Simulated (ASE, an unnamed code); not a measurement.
**P3N5 (Imm2) (96 atoms): geometry optimisation**

Wanted: the relaxed structure of P3N5 (Imm2) (96 atoms) and its electronic structure.

Main program and level: unnamed code; Kohn-Sham DFT, PBE, PAW (set soft_2), plane waves.

## Step 1: The starting structure

The cell holds 96 atoms: 36 P and 60 N. Cell: a = 7.839 Å, b = 12.872 Å, c = 8.801 Å, α = 90.0°, β = 90.0°, γ = 90.0°. It derives from P3N5 (Imm2), repeated 3×1×2. P3N5, space group Imm2, structure from the Crystallography Open Database, 3 x 1 x 2 conventional cells; positions as listed.

## Step 2: Single point at the start

A single point comes first, to see the forces before anything moves.

Input file input.yaml:

```yaml
crystal:
  lattice:
    - [7.8393, 0.0, 0.0]
    - [0.0, 12.8721, 0.0]
    - [0.0, 0.0, 8.8006]
  atoms:
    - { symbol: P, position: [0.0, 0.3191, 0.271] }
    - { symbol: P, position: [0.0, 0.6809, 0.271] }
    - { symbol: P, position: [0.16667, 0.8191, 0.021] }
    - { symbol: P, position: [0.16667, 0.1809, 0.021] }
    - { symbol: P, position: [0.0, 0.0, 0.3445] }
    - { symbol: P, position: [0.16667, 0.5, 0.0945] }
    - { symbol: "N", position: [0.16667, 0.3953, 0.2116] }
    - { symbol: "N", position: [0.16667, 0.6047, 0.2116] }
    - { symbol: "N", position: [0.0, 0.8953, 0.4616] }
    - { symbol: "N", position: [0.0, 0.1047, 0.4616] }
    - { symbol: "N", position: [0.16667, 0.0, 0.2425] }
    - { symbol: "N", position: [0.0, 0.5, 0.4925] }
    - { symbol: "N", position: [0.0, 0.2265, 0.1405] }
    - { symbol: "N", position: [0.0, 0.7735, 0.1405] }
    - { symbol: "N", position: [0.16667, 0.7265, 0.3905] }
    - { symbol: "N", position: [0.16667, 0.2735, 0.3905] }
    - { symbol: P, position: [0.0, 0.3191, 0.771] }
    - { symbol: P, position: [0.0, 0.6809, 0.771] }
    - { symbol: P, position: [0.16667, 0.8191, 0.521] }
    - { symbol: P, position: [0.16667, 0.1809, 0.521] }
    - { symbol: P, position: [0.0, 0.0, 0.8445] }
    - { symbol: P, position: [0.16667, 0.5, 0.5945] }
    - { symbol: "N", position: [0.16667, 0.3953, 0.7116] }
    - { symbol: "N", position: [0.16667, 0.6047, 0.7116] }
    - { symbol: "N", position: [0.0, 0.8953, 0.9616] }
    - { symbol: "N", position: [0.0, 0.1047, 0.9616] }
    - { symbol: "N", position: [0.16667, 0.0, 0.7425] }
    - { symbol: "N", position: [0.0, 0.5, 0.9925] }
    - { symbol: "N", position: [0.0, 0.2265, 0.6405] }
    - { symbol: "N", position: [0.0, 0.7735, 0.6405] }
    - { symbol: "N", position: [0.16667, 0.7265, 0.8905] }
    - { symbol: "N", position: [0.16667, 0.2735, 0.8905] }
    - { symbol: P, position: [0.33333, 0.3191, 0.271] }
    - { symbol: P, position: [0.33333, 0.6809, 0.271] }
    - { symbol: P, position: [0.5, 0.8191, 0.021] }
    - { symbol: P, position: [0.5, 0.1809, 0.021] }
    - { symbol: P, position: [0.33333, 0.0, 0.3445] }
    - { symbol: P, position: [0.5, 0.5, 0.0945] }
    - { symbol: "N", position: [0.5, 0.3953, 0.2116] }
    - { symbol: "N", position: [0.5, 0.6047, 0.2116] }
    - { symbol: "N", position: [0.33333, 0.8953, 0.4616] }
    - { symbol: "N", position: [0.33333, 0.1047, 0.4616] }
    - { symbol: "N", position: [0.5, 0.0, 0.2425] }
    - { symbol: "N", position: [0.33333, 0.5, 0.4925] }
    - { symbol: "N", position: [0.33333, 0.2265, 0.1405] }
    - { symbol: "N", position: [0.33333, 0.7735, 0.1405] }
    - { symbol: "N", position: [0.5, 0.7265, 0.3905] }
    - { symbol: "N", position: [0.5, 0.2735, 0.3905] }
    - { symbol: P, position: [0.33333, 0.3191, 0.771] }
    - { symbol: P, position: [0.33333, 0.6809, 0.771] }
    - { symbol: P, position: [0.5, 0.8191, 0.521] }
    - { symbol: P, position: [0.5, 0.1809, 0.521] }
    - { symbol: P, position: [0.33333, 0.0, 0.8445] }
    - { symbol: P, position: [0.5, 0.5, 0.5945] }
    - { symbol: "N", position: [0.5, 0.3953, 0.7116] }
    - { symbol: "N", position: [0.5, 0.6047, 0.7116] }
    - { symbol: "N", position: [0.33333, 0.8953, 0.9616] }
    - { symbol: "N", position: [0.33333, 0.1047, 0.9616] }
    - { symbol: "N", position: [0.5, 0.0, 0.7425] }
    - { symbol: "N", position: [0.33333, 0.5, 0.9925] }
    - { symbol: "N", position: [0.33333, 0.2265, 0.6405] }
    - { symbol: "N", position: [0.33333, 0.7735, 0.6405] }
    - { symbol: "N", position: [0.5, 0.7265, 0.8905] }
    - { symbol: "N", position: [0.5, 0.2735, 0.8905] }
    - { symbol: P, position: [0.66667, 0.3191, 0.271] }
    - { symbol: P, position: [0.66667, 0.6809, 0.271] }
    - { symbol: P, position: [0.83333, 0.8191, 0.021] }
    - { symbol: P, position: [0.83333, 0.1809, 0.021] }
    - { symbol: P, position: [0.66667, 0.0, 0.3445] }
    - { symbol: P, position: [0.83333, 0.5, 0.0945] }
    - { symbol: "N", position: [0.83333, 0.3953, 0.2116] }
    - { symbol: "N", position: [0.83333, 0.6047, 0.2116] }
    - { symbol: "N", position: [0.66667, 0.8953, 0.4616] }
    - { symbol: "N", position: [0.66667, 0.1047, 0.4616] }
    - { symbol: "N", position: [0.83333, 0.0, 0.2425] }
    - { symbol: "N", position: [0.66667, 0.5, 0.4925] }
    - { symbol: "N", position: [0.66667, 0.2265, 0.1405] }
    - { symbol: "N", position: [0.66667, 0.7735, 0.1405] }
    [... 12 atom lines left out ...]
    - { symbol: "N", position: [0.83333, 0.0, 0.7425] }
    - { symbol: "N", position: [0.66667, 0.5, 0.9925] }
    - { symbol: "N", position: [0.66667, 0.2265, 0.6405] }
    - { symbol: "N", position: [0.66667, 0.7735, 0.6405] }
    - { symbol: "N", position: [0.83333, 0.7265, 0.8905] }
    - { symbol: "N", position: [0.83333, 0.2735, 0.8905] }
kpoints:
  mp_grid: { grid: [2, 1, 2] }
hamiltonian:
  xc: pbe
scf:
  occupations: { method: fermi_dirac, width: 0.025 }
output:
  forces: true
  stress: true
  populations: true
  dos:
    method: { smearing: { sigma: 0.15 } }
    de: 0.1
    projected: { site_lists: { "N": ["N"], P: [P] } }
  eigenvalues: true
```

On the command line:

```console
$ dft run input.yaml --threads 4 --pin off --max-ram 8192MiB --backend cpu --events-out ev --progress --plain --runs-dir out
```

Numbers of over 12 decimals in the logs are rounded to 6 here.

The program printed:

```text
Warning: the atoms were moved onto the symmetric positions of the space group found under crystal.symmetry.tolerance 1.0e-5 (fractional; no operation is sought that the atoms, as they stand in a round, miss by more than twice it, and no atom is moved by as much as it), and the run uses the moved positions. [...]
Engine: dft, x86_64-unknown-linux-gnu
Pseudopotentials: kind: paw
Pseudopotential: P, paw, valence charge 5, recommended cutoff 420 eV (normal), P.paw
Pseudopotential: N, paw, valence charge 5, recommended cutoff 420 eV (normal), N.paw
[... 5 lines on functional and potentials left out ...]
Crystal: 96 atoms, lattice volume = 888.053 Å³
Basis set: ecut = 420 eV, 17309 PW (Γ), exchange–correlation on 108×180×120 points (8 copies of the dense FFT grid, shifted against one another)
Bands: 336, of which v1, the nominal top of the filled ones, is band 240 counted from 1 (239 counted from 0)
Symmetry: 48 space group operations
Space group: Imm2 (ITA 44), of the structure as read, at distance tolerance 9.6e-5 Å
k-points: 4
[... 5 lines on functional and potentials left out ...]
Initial density: superposition of atomic densities (neutral atoms: chi_scale 0, normalization atom), corrected by the library's trained network
Initial wavefunctions: pseudopotential atomic-orbital guess
Functional: x = pbe(κ = 0.804, μ = 0.219515), c = pbe(β = 0.066725)
SCF iter   1: F=—  HF=-50257.855220 eV  |F-HF|=—  |Δ(HF+E_count)|=         —  Δρ=7.36e-3  dr2=3.03e-1  ethr=1.77e-3  ⟨swp⟩=7.5  Hψ=7024  notcnv=0  defer=144
preconditioner: auto → Resta (q_TF=auto, 2.462 Å⁻¹)  ε∞=4.3  [insulator: Δε(μ)=2.366 eV  Ē_g=15.050 eV  σ=0.025 eV  W_gap=1.00  n_scr=218 (ndim 8)  ℏωp=27.3 eV  f_vac=0.000  D(μ)=0.00/eV (n_scr^D=0)  ε∞_Penn≈4.3]
SCF iter   2: F=—  HF=-50257.847228 eV  |F-HF|=—  |Δ(HF+E_count)|=   7.99e-3  Δρ=3.76e-3  dr2=7.85e-2  ethr=6.30e-5  ⟨swp⟩=2.5  Hψ=2172  notcnv=0  defer=360
SCF iter   3: F=—  HF=-50257.850308 eV  |F-HF|=—  |Δ(HF+E_count)|=   3.08e-3  Δρ=4.95e-4  dr2=2.17e-3  ethr=1.63e-5  ⟨swp⟩=2.2  Hψ=1740  notcnv=0  defer=360
SCF iter   4: F=—  HF=-50257.850887 eV  |F-HF|=—  |Δ(HF+E_count)|=   5.79e-4  Δρ=1.30e-4  dr2=1.94e-4  ethr=4.52e-7  ⟨swp⟩=2.0  Hψ=1811  notcnv=0  defer=360
SCF iter   5: F=—  HF=-50257.851036 eV  |F-HF|=—  |Δ(HF+E_count)|=   1.49e-4  Δρ=2.65e-5  dr2=7.66e-6  ethr=4.04e-8  ⟨swp⟩=2.0  Hψ=1640  notcnv=0  defer=360
SCF iter   6: F=—  HF=-50257.850827 eV  |F-HF|=—  |Δ(HF+E_count)|=   2.10e-4  Δρ=6.95e-6  dr2=3.56e-7  ethr=1.60e-9  ⟨swp⟩=2.0  Hψ=1944  notcnv=0  defer=360
SCF iter   7: F=-50257.850827 eV  HF=-50257.850827 eV  |F-HF|=2.78e-9  |Δ(HF+E_count)|=   2.47e-7  Δρ=2.07e-6  dr2=3.58e-8  ethr=2.08e-11  ⟨swp⟩=18.8  Hψ=10121  notcnv=0
SCF 1 converged in 7 iterations: F = -50257.850827 eV  dr2 = 3.58e-8
  greatest PAW one-centre occupation: 0.813 electrons in one spin orbital (limit 2), on the N atom at site 91 (counted from 0), in its partial waves of l = 0
SCF converged after 7 iterations
Free energy (F): -50257.850827 eV
Harris-Foulkes:  -50257.850827 eV  (|F-HF|=2.78e-9)
Internal energy: -50257.850827 eV  (E = F + TS)
E sigma→0 (E₀):  -50257.850827 eV
Fermi energy:    11.465367 eV
--- Per-component energies (eV) ---
  E_band       = 746.547393
  E_kinetic    = 10963.982227
  E_local      = -15617.353489  (includes V_loc(G=0)·N_el)
  E_nonlocal   = 3841.561720
  E_hartree    = 4978.261277
  E_xc         = -5953.651753
  E_vxc        = -6952.819075  (∫ρ·V_xc dr)
  E_paw        = -28151.519429  (= ΣΔE_a)
  E_vpaw       = -1445.367610  (= ΣTr[D̂ρ^β])
  E_aug_tail   = 0.006330  (compensation charges beyond the density's cutoff)
  E_ewald      = -20319.137709
  E_smearing   = -0.000000  (= −TS)
  E_closure    = 0.000000  (closes the sum)
  Σ components = -50257.850827   (vs F -50257.850827, Δ=0.00e0)
--- Forces (eV/Å), atoms counted from 1 ---
  atom   1  P     -0.00000000    -1.13949851     1.85950058
  atom   2  P      0.00000000     1.13949851     1.85950058
  atom   3  P      0.00000000    -1.13949851     1.85950058
  atom   4  P      0.00000000     1.13949851     1.85950058
  atom   5  P     -0.00000000    -0.00000000     0.44587030
  atom   6  P      0.00000000     0.00000000     0.44587030
  atom   7  N      0.00000000     1.37606650    -0.70852402
  atom   8  N     -0.00000000    -1.37606650    -0.70852402
  atom   9  N      0.00000000     1.37606650    -0.70852402
  atom  10  N      0.00000000    -1.37606650    -0.70852402
  atom  11  N      0.00000000    -0.00000000     0.30022833
  atom  12  N     -0.00000000     0.00000000     0.30022833
  atom  13  N      0.00000000    -1.56737764    -1.52402253
  atom  14  N      0.00000000     1.56737764    -1.52402253
[...]
atom  95  N     -0.00000000    -1.56737764    -1.52402253
  atom  96  N      0.00000000     1.56737764    -1.52402253
  max |Σ_I F_I| component: 8.02e-5 eV/Å
--- Stress (GPa, compression-positive) ---
        9.224039       0.000000       0.000000
       -0.000000       8.616517      -0.000000
       -0.000000      -0.000000       4.035706
  P = ⅓ Tr σ = 7.2921 GPa (72.921 kbar)
--- Band table (eV) ---
  k-point 0: bands = ["-11.3966", "-11.0793", "-10.6397", "-10.6397", [... 320 levels ...], "18.7783", "18.9085", "18.9085", "19.0450", "19.0814", "19.2206", "19.3122", "19.3122", "19.3122", "19.3122", "19.3649", "19.4370"]
[...]
--- Löwdin populations: 96 sites ---
  site symbol       q [e]
     0      P      3.2288
     1      P      3.2288
     2      P      3.2288
[...]
95      N      5.8944
  spilling = 0.021230 (of n_electrons = 480.000000)
```

Run time: 41 s. Hardware: 4 threads of Intel Xeon Platinum 8488C (Sapphire Rapids), shared host; peak memory 5.3 GiB; 2.3 min of CPU time.

In the SCF lines HF is the Harris–Foulkes energy and dr2 the Hartree energy of the density residual, in eV; the loop may stop once dr2 is under the threshold and the program's other checks hold. Hψ counts applications of the Hamiltonian.

The program notes that positions were snapped to a detected symmetry.

Read from the output:

* free energy: -50257.8508 eV
* free energy per atom: -523.5193 eV/atom
* SCF cycles: 7
* pressure: 7.292 GPa
* r.m.s. force component: 1.003 eV/Å
* longest force: 2.186 eV/Å
* Fermi energy: 11.47 eV
* gap (highest filled to lowest empty level): 2.333 eV
* spilling of the projection: 0.02123

The r.m.s. force component of 1.0 eV/Å and the pressure of 7.3 GPa set the starting point.

Neighbours are counted within 2.17 Å (N-P).

Length of the force by element and coordination:

```csv
element,coordination,atoms,mean length of the force (eV/Å),spread,least,most
N,all,60,1.55,0.689,0.300,2.19
N,2,12,0.300,0,0.300,0.300
N,3,48,1.87,0.319,1.55,2.19
P,all,36,1.60,0.818,0.446,2.18
P,4,12,0.446,0,0.446,0.446
P,5,24,2.18,0,2.18,2.18
```

## Step 3: Relaxation

The atoms are relaxed in the fixed cell, aiming at the force tolerance of the input.

input.yaml, the sections that differ from step 2:

```yaml
output:
  forces: true
relax:
  f_tol: 0.05
  max_steps: 69
# crystal, kpoints, hamiltonian, scf: as in step 2
```

The program printed:

```text
[...]
Crystal: 96 atoms, lattice volume = 888.053 Å³
Basis set: ecut = 420 eV, 17309 PW (Γ), exchange–correlation on 108×180×120 points (8 copies of the dense FFT grid, shifted against one another)
Bands: 336, of which v1, the nominal top of the filled ones, is band 240 counted from 1 (239 counted from 0)
Symmetry: 48 space group operations
[...]
k-points: 4
[...]
SCF iter   1: F=—  HF=-50257.855237 eV  |F-HF|=—  |Δ(HF+E_count)|=         —  Δρ=7.36e-3  dr2=3.03e-1  ethr=1.77e-3  ⟨swp⟩=7.5  Hψ=7024  notcnv=0  defer=143
[...]
SCF iter   6: F=-50257.850827 eV  HF=-50257.850827 eV  |F-HF|=1.63e-7  |Δ(HF+E_count)|=   5.22e-6  Δρ=6.71e-6  dr2=3.58e-7  ethr=1.59e-9  ⟨swp⟩=2.0  Hψ=3541  notcnv=0
SCF 1 converged in 6 iterations: F = -50257.850827 eV  dr2 = 3.58e-7
[...]
relax step   1: F+E_penalty+E_count = -50257.85082670 eV  Δ(F+E_penalty+E_count) = +0.000e0 eV  max|allowed force component| = 1.859e0 eV/Å  Δτ_max = 0.0000 Å  (6 SCF iters, dr2 threshold 6.25e-5 eV, accepted)
[...]
relax step   2: F+E_penalty+E_count = -50259.07156939 eV  Δ(F+E_penalty+E_count) = -1.221e0 eV  max|allowed force component| = 1.360e0 eV/Å  Δτ_max = 0.0193 Å  (6 SCF iters, dr2 threshold 1.00e-4 eV, accepted)
[...]
relax step   3: F+E_penalty+E_count = -50260.10661253 eV  Δ(F+E_penalty+E_count) = -1.035e0 eV  max|allowed force component| = 1.099e-1 eV/Å  Δτ_max = 0.0303 Å  (6 SCF iters, dr2 threshold 1.00e-4 eV, accepted)
[...]
relax step   4: F+E_penalty+E_count = -50260.11803466 eV  Δ(F+E_penalty+E_count) = -1.142e-2 eV  max|allowed force component| = 4.372e-2 eV/Å  Δτ_max = 0.0092 Å  (6 SCF iters, accepted)
SCF converged after 6 iterations
Free energy (F): -50260.118035 eV
[...]
Internal energy: -50260.118035 eV  (E = F + TS)
E sigma→0 (E₀):  -50260.118035 eV
Fermi energy:    11.363475 eV
[...]
--- Forces (eV/Å), atoms counted from 1 ---
  atom   1  P     -0.00000000     0.00262988     0.02809541
  atom   2  P     -0.00000000    -0.00262988     0.02809541
  atom   3  P     -0.00000000     0.00262988     0.02809541
  atom   4  P     -0.00000000    -0.00262988     0.02809541
  atom   5  P      0.00000000    -0.00000000     0.01654793
  atom   6  P      0.00000000     0.00000000     0.01654793
  atom   7  N      0.00000000    -0.00095208     0.01515001
  atom   8  N      0.00000000     0.00095208     0.01515001
  atom   9  N      0.00000000    -0.00095208     0.01515001
  atom  10  N      0.00000000     0.00095208     0.01515001
  atom  11  N      0.00000000    -0.00000000    -0.01559377
  atom  12  N     -0.00000000     0.00000000    -0.01559377
  atom  13  N      0.00000000    -0.03232088    -0.04371748
  atom  14  N     -0.00000000     0.03232088    -0.04371748
[...]
atom  95  N     -0.00000000    -0.03232088    -0.04371748
  atom  96  N      0.00000000     0.03232088    -0.04371748
  max |Σ_I F_I| component: 1.20e-4 eV/Å
--- Relaxed structure (4 steps of the walk, 4 accepted, 0 SCFs on fresh bases) ---
  F+E_penalty+E_count = -50260.11803466 eV   max|allowed force component| = 4.372e-2 eV/Å
  atoms:
    - { symbol: P, position: [0, 0.318563, 0.274602] }
    - { symbol: P, position: [0, 0.681437, 0.274602] }
    - { symbol: P, position: [0.166667, 0.818563, 0.024602] }
    - { symbol: P, position: [0.166667, 0.181437, 0.024602] }
[...]
- { symbol: N, position: [0.833333, 0.277528, 0.890245] }
```

Wall time 63 s (4 threads); peak memory 5.5 GiB.

Relaxation path:

```csv
step,energy less that of the first step (eV),largest force component (eV/Å)
1,0.0000,1.8595
2,-1.2207,1.3604
3,-2.2558,0.1099
4,-2.2672,0.0437
```

Forces are held to the 48 operations that the run works with; a distortion that breaks them can't arise in this run.

The atoms that moved most (Å):

```csv
atom,dx,dy,dz,length
N15,0.000,-0.052,-0.002,0.052
N47,0.000,-0.052,-0.002,0.052
N79,0.000,-0.052,-0.002,0.052
N46,0.000,0.052,-0.002,0.052
N78,0.000,0.052,-0.002,0.052
N14,0.000,0.052,-0.002,0.052
N31,0.000,-0.052,-0.002,0.052
N63,0.000,-0.052,-0.002,0.052
```

The relaxation changed the energy by -23.6 meV/atom, and atoms moved by 0.035 Å r.m.s., 0.052 Å at most.

## Step 4: Distances and neighbours after relaxation

Bonds before and after, by the cutoffs listed below:

```csv
pair,bonds before,bonds after,mean before (Å),mean after (Å),spread before (Å),spread after (Å)
N-P,168,168,1.703,1.704,0.063,0.056
```

Density 3.66 g/cm³, 9.251 Å³ an atom.

Pair distribution functions g(r), in bins of 0.1 Å:

```csv
r (Å),total,N-N,N-P,P-P
1.45,0.00,0.00,0.00,0.00
1.55,1.48,0.00,3.17,0.00
1.65,1.31,0.00,2.80,0.00
1.75,6.18,0.00,13.20,0.00
1.85,0.00,0.00,0.00,0.00
1.95,0.00,0.00,0.00,0.00
2.05,0.00,0.00,0.00,0.00
2.15,0.00,0.00,0.00,0.00
2.25,0.74,1.90,0.00,0.00
2.35,0.00,0.00,0.00,0.00
2.45,0.00,0.00,0.00,0.00
2.55,0.00,0.00,0.00,0.00
2.65,5.48,12.00,0.00,5.70
2.75,0.00,0.00,0.00,0.00
2.85,0.00,0.00,0.00,0.00
2.95,0.00,0.00,0.00,0.00
3.05,0.40,0.00,0.86,0.00
3.15,4.50,2.86,4.00,10.70
3.25,0.69,1.76,0.00,0.00
3.35,0.32,0.00,0.69,0.00
3.45,1.26,1.61,1.34,0.00
3.55,0.00,0.00,0.00,0.00
3.65,0.82,0.00,1.74,0.00
3.75,0.53,0.68,0.57,0.00
3.85,1.49,0.64,1.60,3.49
3.95,1.18,0.00,2.52,0.00
4.05,1.11,0.00,2.38,0.00
4.15,1.50,1.11,1.82,1.54
4.25,0.81,0.00,1.72,0.00
4.35,0.79,0.00,1.68,0.00
4.45,1.30,1.67,0.78,2.01
4.55,1.41,3.62,0.00,0.00
4.65,1.11,1.76,0.72,0.60
4.75,0.82,1.27,0.70,0.00
4.85,0.95,0.81,0.00,4.50
4.95,0.61,0.78,0.00,2.16
5.05,0.15,0.37,0.00,0.00
5.15,1.68,3.22,0.00,2.99
5.25,1.48,1.55,1.43,1.44
5.35,0.90,0.00,1.10,2.72
5.45,1.61,0.64,2.89,0.00
5.55,0.95,0.00,1.78,0.84
5.65,1.03,1.77,0.73,0.00
5.75,0.61,1.28,0.24,0.00
```

Bonds by pair of elements; cutoffs follow the first minimum of g(r), held within bounds set by covalent radii, and pairs that aren't listed don't count as bonded:

```csv
pair A-B,cutoff (Å),bonds,mean length (Å),spread (Å),shortest (Å),B about A,A about B
N-P,2.12,168,1.70,0.056,1.58,2.8,4.67
```

How many atoms have how many bonded neighbours:

```csv
element,mean,2,3,4,5
N,2.8,12,48,0,0
P,4.67,0,0,12,24
```

Bond angles, per cent of each kind in bins of 5°:

```csv
angle (°),N-P-N,P-N-P
75–80,15.4,0.0
80–85,0.0,0.0
85–90,0.0,0.0
90–95,0.0,0.0
95–100,15.4,30.8
100–105,30.8,0.0
105–110,19.2,0.0
110–115,3.9,7.7
115–120,0.0,0.0
120–125,0.0,0.0
125–130,0.0,30.8
130–135,0.0,30.8
135–140,0.0,0.0
140–145,0.0,0.0
145–150,0.0,0.0
150–155,0.0,0.0
155–160,15.4,0.0
```

Bond angles (no mean is given where the spread exceeds 20°):

```csv
angle,count,mean (°),spread (°)
N-P-N,312,-,-
P-N-P,156,118,15
```

Bond length by coordination (bonds to H left out):

```csv
element,coordination,atoms,mean bond length (Å)
N,2,12,1.58
N,3,48,1.73
P,4,12,1.63
P,5,24,1.74
```

Rings of the network by King's shortest-path rule, up to 12 atoms, one path for each pair of neighbours; H, halogens, alkali and alkaline-earth atoms are left out, and the last column divides by all other atoms, bonded or not:

```csv
ring size (atoms),rings,per network atom
4,24,0.25
6,72,0.75
8,58,0.604
10,12,0.125
```

For some of the pairs, g(r) has its first main peak near 2.66 Å (N-N) and 1.69 Å (N-P). By these cutoffs 80 % of N atoms have 3 and 67 % of P atoms have 5 bonded neighbours. Bonds at N atoms with 2 neighbours average 1.58 Å, against 1.73 Å at those with 3. Rings of 6 atoms are the most common (43 % of those counted); sizes run from 4 to 10.

(Part 1 of 2 ends here.)

[Logs are printed without paths, hosts, clocks, repeated set-up lines and the standing remarks that a program may print on its own settings, such as how far it seeks lower states.]

[Hosts, paths, dates, database ids (printed as entryN), source tags and the programs' standing remarks are cut or masked in the printed files.]
